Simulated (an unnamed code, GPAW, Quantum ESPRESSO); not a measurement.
# Monolayer T-MnO2: surface electronic structure, part 6 of 8

Wanted: the bands by layer, the work function or ionisation potential, and valence spectra of monolayer T-MnO2.

unnamed code, Quantum ESPRESSO 7.5 and GPAW 26.7.0; DFT, LDA+U, plane-wave PAW, default files, scalar-relativistic (the session's first sound run).

So far, gap on the k-mesh (eV): step 3 (relaxation, LDA+U) 2.30; step 4 (layer-resolved bands, DOS and potential, LDA+U) 2.26; step 5 (Quantum ESPRESSO: self-consistent run) 2.22.

### Step 8. Quantum ESPRESSO: bands

Level of this step: DFT, LDA+U, plane waves, ultrasoft GBRV pseudopotentials, scalar-relativistic (Quantum ESPRESSO).

The bands are solved at chosen points on the fixed potential, and their plane-wave coefficients give each state's share by layer.

bands.in reads:

```
&control
  calculation = 'bands'
  prefix = 'pes'
  outdir = './tmp'
  pseudo_dir = './pp'
  verbosity = 'high'
/
&system
  ibrav = 0
  nat = 3
  ntyp = 2
  ecutwfc = 40.0
  ecutrho = 200.0
  occupations = 'smearing'
  nbnd = 23
  smearing = 'fd'
  degauss = 0.00367
  nspin = 2
  starting_magnetization(2) = 0.267
/
&electrons
  conv_thr = 3e-09
  mixing_beta = 0.3
  electron_maxstep = 120
  mixing_mode = 'local-TF'
  diago_full_acc = .true.
/
ATOMIC_SPECIES
O 15.9990 o_lda_v1.2.uspp.F.UPF
Mn 54.9380 mn_lda_v1.5.uspp.F.UPF
CELL_PARAMETERS angstrom
 2.855588703 -0.000000000 0.000000000
 -1.427794351 2.473012359 0.000000000
 0.000000000 0.000000000 16.900549744
ATOMIC_POSITIONS crystal
O 0.000000000 0.000000000 0.555051244
Mn 0.333333333 0.666666667 0.500000000
O 0.666666667 0.333333333 0.444948756
K_POINTS crystal
48
 0.33333333 0.33333333 0.00000000 1
 0.31666667 0.31666667 0.00000000 1
 0.30000000 0.30000000 0.00000000 1
 0.28333333 0.28333333 0.00000000 1
 0.26666667 0.26666667 0.00000000 1
 0.25000000 0.25000000 0.00000000 1
 ! [... 40 more points ...]
 0.36666667 0.26666667 0.00000000 1
 0.35000000 0.30000000 0.00000000 1
HUBBARD (ortho-atomic)
U Mn-3d 3.9
```

Run with:

```bash
OMP_NUM_THREADS=1 mpirun -n 8 pw.x -nk 8 -in bands.in > bands.out
```

What it wrote:

```text
[banner, memory and clock lines left out]
Program PWSCF v.7.5 starts

          URL

     Atomic positions and unit cell read from directory:
     ./tmp/pes.save/

     Message from routine setup:
     using ibrav=0 with symmetry is DISCOURAGED, use correct ibrav instead

     G-vector sticks info

     bravais-lattice index     =            0
     lattice parameter (alat)  =       5.3963  a.u.
     unit-cell volume          =     805.4144 (a.u.)^3
     number of atoms/cell      =            3
     number of atomic types    =            2
     number of electrons       =        27.00
     number of Kohn-Sham states=           23
     kinetic-energy cutoff     =      40.0000  Ry
     charge density cutoff     =     200.0000  Ry
     Exchange-correlation=  SLA  PZ   NOGX NOGC
                           (   1   1   0   0   0   0   0)
     Hubbard projectors: ortho-atomic
     Hubbard parameters of DFT+U (Dudarev formulation) in eV:
     U(Mn-3d) =  3.9000

     Internal variables: lda_plus_u =T, lda_plus_u_kind = 0

     Internal variables: orbital_resolved =F, hub_pot_fix =F, apply_U = F

     celldm(1)=   5.396281  celldm(2)=   0.000000  celldm(3)=   0.000000
     celldm(4)=   0.000000  celldm(5)=   0.000000  celldm(6)=   0.000000

     crystal axes: (cart. coord. in units of alat)
               a(1) = (   1.000000  -0.000000   0.000000 )
               a(2) = (  -0.500000   0.866025   0.000000 )
               a(3) = (   0.000000   0.000000   5.918412 )

     reciprocal axes: (cart. coord. in units 2 pi/alat)
               b(1) = (  1.000000  0.577350 -0.000000 )
               b(2) = (  0.000000  1.154701 -0.000000 )
               b(3) = ( -0.000000 -0.000000  0.168964 )

     PseudoPot. # 1 for O  read from file:
     ./pp/o_lda_v1.2.uspp.F.UPF
     Pseudo is Ultrasoft + core correction, Zval =  6.0
     Generated by new atomic code, or converted to UPF format
     Using radial grid of  737 points,  5 beta functions with:
                l(1) =   0
                l(2) =   0
                l(3) =   1
                l(4) =   1
                l(5) =   2
     Q(r) pseudized with  8 coefficients,  rinner =    0.900   0.900   0.900
                                                       0.900   0.900

     PseudoPot. # 2 for Mn read from file:
     ./pp/mn_lda_v1.5.uspp.F.UPF
     Pseudo is Ultrasoft + core correction, Zval = 15.0
     Generated by new atomic code, or converted to UPF format
     Using radial grid of  859 points,  6 beta functions with:
                l(1) =   0
                l(2) =   0
                l(3) =   1
                l(4) =   1
                l(5) =   2
                l(6) =   2
     Q(r) pseudized with  8 coefficients,  rinner =    0.950   0.950   0.950
                                                       0.950   0.950

     atomic species   valence    mass     pseudopotential
     O                 6.00    15.99900     O ( 1.00)
     Mn               15.00    54.93800     Mn( 1.00)

     Starting magnetic structure
     atomic species   magnetization
     O               0.000
     Mn              0.267

     12 Sym. Ops., with inversion, found ( 6 have fractional translation)

                                    s                        frac. trans.

      isym =  1     identity

 cryst.   s( 1) = (     1          0          0      )
                  (     0          1          0      )
                  (     0          0          1      )

 cart.    s( 1) = (  1.0000000 -0.0000000  0.0000000 )
                  (  0.0000000  1.0000000  0.0000000 )
                  (  0.0000000  0.0000000  1.0000000 )

      isym =  2     180 deg rotation - cart. axis [1,0,0]

 cryst.   s( 2) = (     1          0          0      )    f =(  0.3333333 )
                  (    -1         -1          0      )       ( -0.3333333 )
                  (     0          0         -1      )       (  0.0000000 )

 cart.    s( 2) = (  1.0000000 -0.0000000  0.0000000 )    f =(  0.5000000 )
                  (  0.0000000 -1.0000000  0.0000000 )       ( -0.2886751 )
                  (  0.0000000  0.0000000 -1.0000000 )       (  0.0000000 )

      isym =  3     120 deg rotation - cryst. axis [0,0,1]

 cryst.   s( 3) = (     0          1          0      )
                  (    -1         -1          0      )
                  (     0          0          1      )

 cart.    s( 3) = ( -0.5000000 -0.8660254  0.0000000 )
                  (  0.8660254 -0.5000000  0.0000000 )
                  (  0.0000000  0.0000000  1.0000000 )

      isym =  4     120 deg rotation - cryst. axis [0,0,-1]

 cryst.   s( 4) = (    -1         -1          0      )
                  (     1          0          0      )
                  (     0          0          1      )

 cart.    s( 4) = ( -0.5000000  0.8660254  0.0000000 )
                  ( -0.8660254 -0.5000000  0.0000000 )
                  (  0.0000000  0.0000000  1.0000000 )

      isym =  5     180 deg rotation - cryst. axis [0,1,0]

 cryst.   s( 5) = (    -1         -1          0      )    f =(  0.3333333 )
                  (     0          1          0      )       ( -0.3333333 )
                  (     0          0         -1      )       (  0.0000000 )

 cart.    s( 5) = ( -0.5000000 -0.8660254  0.0000000 )    f =(  0.5000000 )
                  ( -0.8660254  0.5000000  0.0000000 )       ( -0.2886751 )
                  (  0.0000000  0.0000000 -1.0000000 )       (  0.0000000 )

      isym =  6     180 deg rotation - cryst. axis [1,1,0]

 cryst.   s( 6) = (     0          1          0      )    f =(  0.3333333 )
                  (     1          0          0      )       ( -0.3333333 )
                  (     0          0         -1      )       (  0.0000000 )

 cart.    s( 6) = ( -0.5000000  0.8660254  0.0000000 )    f =(  0.5000000 )
                  (  0.8660254  0.5000000  0.0000000 )       ( -0.2886751 )
                  (  0.0000000  0.0000000 -1.0000000 )       (  0.0000000 )

      isym =  7     inversion

 cryst.   s( 7) = (    -1          0          0      )    f =(  0.3333333 )
                  (     0         -1          0      )       ( -0.3333333 )
                  (     0          0         -1      )       (  0.0000000 )

 cart.    s( 7) = ( -1.0000000  0.0000000  0.0000000 )    f =(  0.5000000 )
                  (  0.0000000 -1.0000000  0.0000000 )       ( -0.2886751 )
                  (  0.0000000  0.0000000 -1.0000000 )       (  0.0000000 )

      isym =  8     inv. 180 deg rotation - cart. axis [1,0,0]

 cryst.   s( 8) = (    -1          0          0      )
                  (     1          1          0      )
                  (     0          0          1      )

 cart.    s( 8) = ( -1.0000000  0.0000000  0.0000000 )
[...]
Generating pointlists ...
     new r_m :   0.2735 (alat units)  1.4757 (a.u.) for type    1
     new r_m :   0.2735 (alat units)  1.4757 (a.u.) for type    2

     The potential is recalculated from file :
     ./tmp/pes.save/charge-density

     negative rho (up, down):  2.885E-03 7.759E-04

     HUBBARD ENERGY =    0.1774  (Ry)

     STARTING HUBBARD OCCUPATIONS:

     =================== HUBBARD OCCUPATIONS ===================
     ------------------------ ATOM    2 ------------------------
     Tr[ns(  2)] (up, down, total) =   4.10761  0.95886  5.06647
     Atomic magnetic moment for atom   2 =   3.14876
     SPIN  1
     eigenvalues:
       0.565  0.565  0.991  0.993  0.993
     eigenvectors (columns):
       0.000 -0.000  1.000  0.000  0.000
       0.099  0.749 -0.000  0.480 -0.445
       0.749 -0.099 -0.000  0.445  0.480
      -0.649  0.086 -0.000  0.514  0.554
      -0.086 -0.649 -0.000  0.554 -0.514
     occupation matrix ns (before diag.):
       0.991  0.000  0.000  0.000  0.000
       0.000  0.749  0.000 -0.000  0.212
       0.000  0.000  0.749  0.212  0.000
       0.000 -0.000  0.212  0.809 -0.000
       0.000  0.212  0.000 -0.000  0.809
     SPIN  2
     eigenvalues:
       0.106  0.110  0.110  0.316  0.316
     eigenvectors (columns):
       1.000  0.000  0.000 -0.000 -0.000
      -0.000  0.542 -0.410  0.133 -0.721
      -0.000  0.410  0.542  0.721  0.133
      -0.000  0.442  0.585 -0.668 -0.123
      -0.000  0.585 -0.442 -0.123  0.668
     occupation matrix ns (before diag.):
       0.106  0.000 -0.000  0.000  0.000
       0.000  0.221  0.000 -0.000 -0.103
      -0.000  0.000  0.221 -0.103  0.000
       0.000 -0.000 -0.103  0.205 -0.000
       0.000 -0.103  0.000 -0.000  0.205

     Number of occupied Hubbard levels =    5.0665

     Atomic wfc used for Hubbard projectors are orthogonalized

     Starting wfcs are   21 randomized atomic wfcs +    2 random wfcs

     Band Structure Calculation
     Davidson diagonalization with overlap

     Computing kpt #:     1  of    12 on this pool

     Computing kpt #:     2  of    12 on this pool

     Computing kpt #:     3  of    12 on this pool

     Computing kpt #:     4  of    12 on this pool

     Computing kpt #:     5  of    12 on this pool

     Computing kpt #:     6  of    12 on this pool

     Computing kpt #:     7  of    12 on this pool

     Computing kpt #:     8  of    12 on this pool

     Computing kpt #:     9  of    12 on this pool

     Computing kpt #:    10  of    12 on this pool

     Computing kpt #:    11  of    12 on this pool

     Computing kpt #:    12  of    12 on this pool

     ethr =  1.11E-11,  avg # of iterations = 40.0

     End of band structure calculation

 ------ SPIN UP ------------

          k = 0.3333 0.5774 0.0000 (  3432 PWs)   bands (ev):

   -84.9262 -54.0765 -54.0765 -53.9127 -21.0722 -21.0722 -10.5165 -10.5165
    -8.7927  -7.8110  -7.6477  -7.6477  -6.4693  -5.3207  -5.3207  -1.8408
    -1.8408   9.6304  10.0920  10.1239  10.1239  11.3354  11.3354

          k = 0.3167 0.5485 0.0000 (  3420 PWs)   bands (ev):

   -84.9263 -54.0845 -54.0675 -53.9129 -21.0806 -21.0704 -10.5891 -10.4532
    -8.7665  -7.9104  -7.6024  -7.5957  -6.4782  -5.4181  -5.2143  -1.8544
    -1.8200   9.4796   9.7402  10.2338  10.2771  10.9590  11.2075

          k = 0.3000 0.5196 0.0000 (  3426 PWs)   bands (ev):

   -84.9266 -54.0908 -54.0583 -53.9132 -21.1082 -21.0640 -10.6460 -10.4143
    -8.7009  -8.0819  -7.5912  -7.4569  -6.4768  -5.5198  -5.0885  -1.8643
    -1.7945   9.0873   9.2581  10.2585  10.3846  10.4371  10.9349

          k = 0.2833 0.4907 0.0000 (  3431 PWs)   bands (ev):

   -84.9271 -54.0949 -54.0491 -53.9139 -21.1570 -21.0524 -10.6874 -10.3806
    -8.6255  -8.2647  -7.6280  -7.2942  -6.4307  -5.6107  -4.9578  -1.8689
    -1.7745   8.6010   8.7226   9.6120  10.3273  10.5398  10.6872

          k = 0.2667 0.4619 0.0000 (  3425 PWs)   bands (ev):

   -84.9278 -54.0966 -54.0399 -53.9149 -21.2276 -21.0353 -10.7142 -10.3348
    -8.5834  -8.4359  -7.7092  -7.1233  -6.3289  -5.6717  -4.8328  -1.8659
    -1.7683   8.0939   8.1680   8.9942   9.8181  10.4681  10.8443

          k = 0.2500 0.4330 0.0000 (  3433 PWs)   bands (ev):

   -84.9287 -54.0959 -54.0309 -53.9162 -21.3195 -21.0126 -10.7274 -10.2659
    -8.6879  -8.4993  -7.8170  -6.9595  -6.1799  -5.6820  -4.7205  -1.8535
    -1.7811   7.5939   7.6156   8.4101   9.2841  10.0809  10.8968

          k = 0.2333 0.4041 0.0000 (  3445 PWs)   bands (ev):

   -84.9298 -54.0926 -54.0222 -53.9178 -21.4308 -20.9843 -10.7286 -10.1697
    -8.8714  -8.5297  -7.9320  -6.8164  -5.9984  -5.6270  -4.6255  -1.8298
    -1.8142   7.0787   7.1127   7.8591   8.7745   9.6317  10.9943

          k = 0.2167 0.3753 0.0000 (  3441 PWs)   bands (ev):

   -84.9311 -54.0869 -54.0138 -53.9197 -21.5589 -20.9510 -10.7194 -10.0482
    -9.0589  -8.5982  -8.0396  -6.6973  -5.7984  -5.5097  -4.5509  -1.8649
    -1.7928   6.5655   6.6555   7.3407   8.2978   9.1767  10.5968

          k = 0.2000 0.3464 0.0000 (  3427 PWs)   bands (ev):

[...]
-1.7414   6.0808   6.2253   6.8546   7.8566   8.7286  10.1712

          k = 0.1833 0.3175 0.0000 (  3441 PWs)   bands (ev):

[...]
-1.6752   5.6277   5.8237   6.4008   7.4511   8.2938   9.7563

          k = 0.1667 0.2887 0.0000 (  3455 PWs)   bands (ev):

[...]
-1.5952   5.2079   5.4519   5.9793   7.0807   7.8770   9.3562

          k = 0.1500 0.2598 0.0000 (  3467 PWs)   bands (ev):

[...]
-1.5041   4.8224   5.1109   5.5902   6.7442   7.4820   8.9717

          k = 0.1333 0.2309 0.0000 (  3467 PWs)   bands (ev):

[...]
-1.4061   4.4715   4.8019   5.2340   6.4407   7.1126   8.6033

          k = 0.1167 0.2021 0.0000 (  3457 PWs)   bands (ev):

[...]
-1.3064   4.1556   4.5256   4.9114   6.1694   6.7726   8.2522

          k = 0.1000 0.1732 0.0000 (  3475 PWs)   bands (ev):

[...]
-1.2111   3.8747   4.2832   4.6240   5.9299   6.4665   7.9216

          k = 0.0833 0.1443 0.0000 (  3477 PWs)   bands (ev):

[...]
-1.1251   3.6297   4.0755   4.3741   5.7221   6.1988   7.6174

[...]
------ SPIN DOWN ----------

[...]
k = 0.4667 0.3464 0.0000 (  3398 PWs)   bands (ev):

[...]
1.0981   8.1223   8.7747   8.8566   9.3797   9.7671  10.0035

          k = 0.4500 0.3753 0.0000 (  3412 PWs)   bands (ev):

[...]
1.0256   8.2975   8.8652   8.9454   9.4736   9.8729  10.0955

          k = 0.4333 0.4041 0.0000 (  3420 PWs)   bands (ev):

[...]
0.9399   8.5178   8.9945   9.0669   9.6029  10.0205  10.2243

          k = 0.4167 0.4330 0.0000 (  3440 PWs)   bands (ev):

[...]
0.8517   8.7615   9.1667   9.2187   9.7650  10.2087  10.3898

          k = 0.4000 0.4619 0.0000 (  3444 PWs)   bands (ev):

   -81.3920 -50.7825 -50.6920 -50.3920 -21.0782 -21.0447  -9.3796  -8.7001
    -7.7237  -7.0153  -6.2959  -5.8370  -1.2865  -0.8865  -0.6648   0.6014
     0.7702   9.0068   9.3849   9.3976   9.9547  10.4361  10.5919

          k = 0.3833 0.4907 0.0000 (  3430 PWs)   bands (ev):

   -81.3916 -50.7738 -50.7051 -50.3914 -21.0524 -21.0423  -9.2269  -8.7573
    -7.9804  -6.8611  -6.2768  -5.9423  -1.2886  -0.8409  -0.6467   0.5913
     0.7017   9.2413   9.5996   9.6397  10.1609  10.7005  10.8299

          k = 0.3667 0.5196 0.0000 (  3428 PWs)   bands (ev):

   -81.3913 -50.7642 -50.7185 -50.3908 -21.0383 -21.0325  -9.0664  -8.7982
    -8.2186  -6.7048  -6.2655  -6.0657  -1.2986  -0.7902  -0.6434   0.5877
     0.6500   9.4644   9.8191   9.9000  10.3549  10.9986  11.1017

          k = 0.3500 0.5485 0.0000 (  3430 PWs)   bands (ev):

   -81.3911 -50.7540 -50.7314 -50.3904 -21.0323 -21.0219  -8.9150  -8.8234
    -8.4165  -6.5514  -6.2647  -6.1971  -1.3092  -0.7390  -0.6591   0.5909
     0.6162   9.6685  10.0471  10.1102  10.4496  11.3197  11.3674

     XML data file, pseudopotentials, collected wavefunctions

     Hubbard U routines
```

Hardware: 8 MPI ranks of Arm Neoverse N1, shared host.

A(k,E), total, spin up over k along the path and E. Zero: valence-band maximum.

Ten even steps from '0' (0.05 eV⁻¹) to '9' (3.67 eV⁻¹), each cell a mean:
```
000000000000000000000000000000
000000000125653211001111100000
000001134553235433333333332100
776766434200000231112333345777
111111220000000013332100000111
000000000000000000000000000000
000000000000000000000000000000
000000000000000000000000000000
000012322332122322100000000000
113332589867876799743100001111
752136532378788423574343456667
123452113311111332237656532221
333322331000000012334653110123
222332100000000000000146755432
344200000000000000000024576443
964421001246665210001331125789
245444445642223675334234443322
344554442100000014656754433333
000124421000000001477443310000
000124554211111246521111133100
444432236888888863100000001344
444433332334444333320000000244
```
Columns: k along the path (Å⁻¹) from 0 to 3.47; rows upwards: E (eV) from -6.49 to 4.39.

Peaks of A(k,E) at the labelled points: for each region the eleven nearest the zero at most, each over 6 % of that point's highest, and the highest may be left out; weight and spread sum the levels within three half widths or 0.3 eV, so near peaks share levels. Peaks of the spectral function, the first 40 of 82 rows:

```tsv
point	weight on	E (eV)	A (1/eV)	weight near the peak	rms spread of levels (eV)
K	total	-6.05	4.339	2	0
K	total	-4.35	6.855	4	0.135
K	total	-3.19	5.59	3	0.077
K	total	-1.93	6.396	4	0.092
K	total	-1.87	6.403	4	0.092
K	total	-0.85	4.481	2	0
K	total	2.63	4.518	2	0
K	total	3.15	2.721	1	0
K	total	3.77	4.5	2	0
K	top	-6.05	0.082	0.037	0
K	top	-4.35	0.192	0.109	0.131
K	top	-3.17	0.214	0.096	0.024
K	top	-1.83	0.445	0.247	0.083
K	top	-0.85	0.296	0.133	0
K	top	2.63	0.197	0.091	0
K	top	3.13	0.049	0.013	0
K	top	3.77	0.095	0.042	0
K	middle	-6.05	2.048	0.95	0
K	middle	-4.35	1.946	1.099	0.135
K	middle	-3.21	2.948	1.69	0.08
K	middle	-1.81	1.867	0.995	0.082
K	middle	-0.85	1.979	0.896	0
K	middle	2.63	2.087	0.903	0
K	middle	3.15	1.621	0.6	0
K	middle	3.77	3.45	1.561	0
Γ	total	-6.15	2.941	3	0.156
Γ	total	-5.85	4.677	3	0.156
Γ	total	-4.07	6.037	3	0.05
Γ	total	-3.39	4.615	2	0
Γ	total	-0.91	5.298	6	0.19
Γ	total	-0.55	8.43	7	0.252
Γ	total	2.77	4.448	2	0
Γ	total	3.55	4.505	2	0
Γ	total	4.27	2.357	1	0
Γ	top	-6.19	0.226	0.124	0.128
Γ	top	-4.01	0.386	0.191	0.043
Γ	top	-0.93	0.745	0.501	0.185
Γ	top	-0.57	0.428	0.633	0.313
Γ	top	-0.17	0.355	0.285	0.195
Γ	top	3.55	0.172	0.078	0
```

Levels are drawn here with a half width of 0.15 eV, so heights of A(k,E) don't compare between steps with other widths.

(Part 6 of 8 ends here.)

[Logs are printed without paths, hosts, clocks, repeated set-up lines and the standing remarks that a program may print on its own settings, such as how far it seeks lower states.]

[Hosts, paths, dates, database ids (printed as entryN), source tags and the programs' standing remarks are cut or masked in the printed files.]

[Maps of the electrostatic potential energy from the unnamed code leave out the sawtooth potential of an applied field or a dipole correction, so their vacuum need not be flat; work functions include it.]
